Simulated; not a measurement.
Records of electronic-structure calculations.

## Mn3Si: spectral function in the small cell's zone

The structure is cubic, space group Fm-3m (No. 225). The conventional cell has a = 5.722 Å, b = 5.722 Å, c = 5.722 Å, α = 90.00°, β = 90.00°, γ = 90.00°. Mn has 4 Mn at 2.48 Å and 4 Si at 2.48 Å nearest. Nearest to Mn lie 8 Mn at 2.48 Å and 6 Si at 2.86 Å. Si has 14 Mn at 2.48 to 2.86 Å nearest. Farther neighbours are not listed.

```
Mn Si
1.0
     0.00000    2.86100    2.86100
     2.86100    0.00000    2.86100
     2.86100    2.86100    0.00000
Mn Si
3 1
Direct
  0.75000 0.75000 0.75000
  0.25000 0.25000 0.25000
  0.50000 0.50000 0.50000
  0.00000 0.00000 0.00000
```

| Property | Result |
| --- | --- |
| method | DFT, r2SCAN, plane-wave PAW, default files, scalar-relativistic (and 1 further level or step) |
| program | unnamed code |
| settings of one run | cutoff 500 eV, 10×10×10 k-mesh, Fermi-Dirac occupations, smearing width 0.05 eV, collinear spin, photon energies (21.2, 40.8, 100, 1486.7, 5950) eV, gaussian fwhm 0.45 eV, lorentzian fwhm at zero 0.1 eV, sample temperature 20 K, light unpolarised, analyser angle 54.7 deg from the beam (unpolarised) or the polarisation (linear), emission gaussian fwhm 0.3 eV, DOS k mesh 14×14×14, DOS method tetrahedron, spectral half width 0.2 eV, supercell matrix ([2, 1, 1], [1, 2, 1], [1, 1, 2]), paw, starting moments 4 4 4 0 μB |
| cost | 2 runs, 3.2 min in all on 4 threads of Intel Xeon Platinum 8488C (Sapphire Rapids), shared host (the runs of this entry) |
| notes | The run is spin-polarised, with a total moment of 3.46 μB a cell (absolute 5.40). The program’s warnings: given order left, moment headroom below auto and seeded moment not kept. r²SCAN tends to overstate moments in itinerant metals. |
| least gap of the main run, on its meshes and path | under 0.05 eV or none |
| weight of the stored levels near the edges (6 eV each way at most) held by levels of under half a state | 47 %, in 17.0 levels a point |
| strongest listed peak within 13 eV of the zero, at 1486.7 eV | 1.4 eV binding, mostly Mn 3d |
| strongest listed peak within 13 eV of the zero, at 21.2 eV | 1.4 eV binding, mostly Mn 3d |
| Mn 3d centre of the filled part | -2.30 eV (6.0 states an atom) |

In Mn3Si, 21 % of the unfolded weight of the stored levels near the edges (6 eV each way at most) lies in levels of weight 0.8 or more, which follow one band of the small cell, and 47 % in levels under 0.5; close or degenerate levels can share a band's weight without a visible splitting, and the cell has no clear gap on its mesh. At 21.2 eV the valence spectrum has its highest listed peaks within 10.8 eV at 1.4 eV (Mn 3d), 2.4 eV (Mn 3d) and 3.8 eV (Mn 3d).

[Logs are printed without paths, hosts, clocks, repeated set-up lines and the standing remarks that a program may print on its own settings, such as how far it seeks lower states.]

[Hosts, paths, dates, database ids (printed as entryN), source tags and the programs' standing remarks are cut or masked in the printed files.]

[Maps of the electrostatic potential energy from the program leave out the sawtooth potential of an applied field or a dipole correction, so their vacuum need not be flat; work functions include it.]
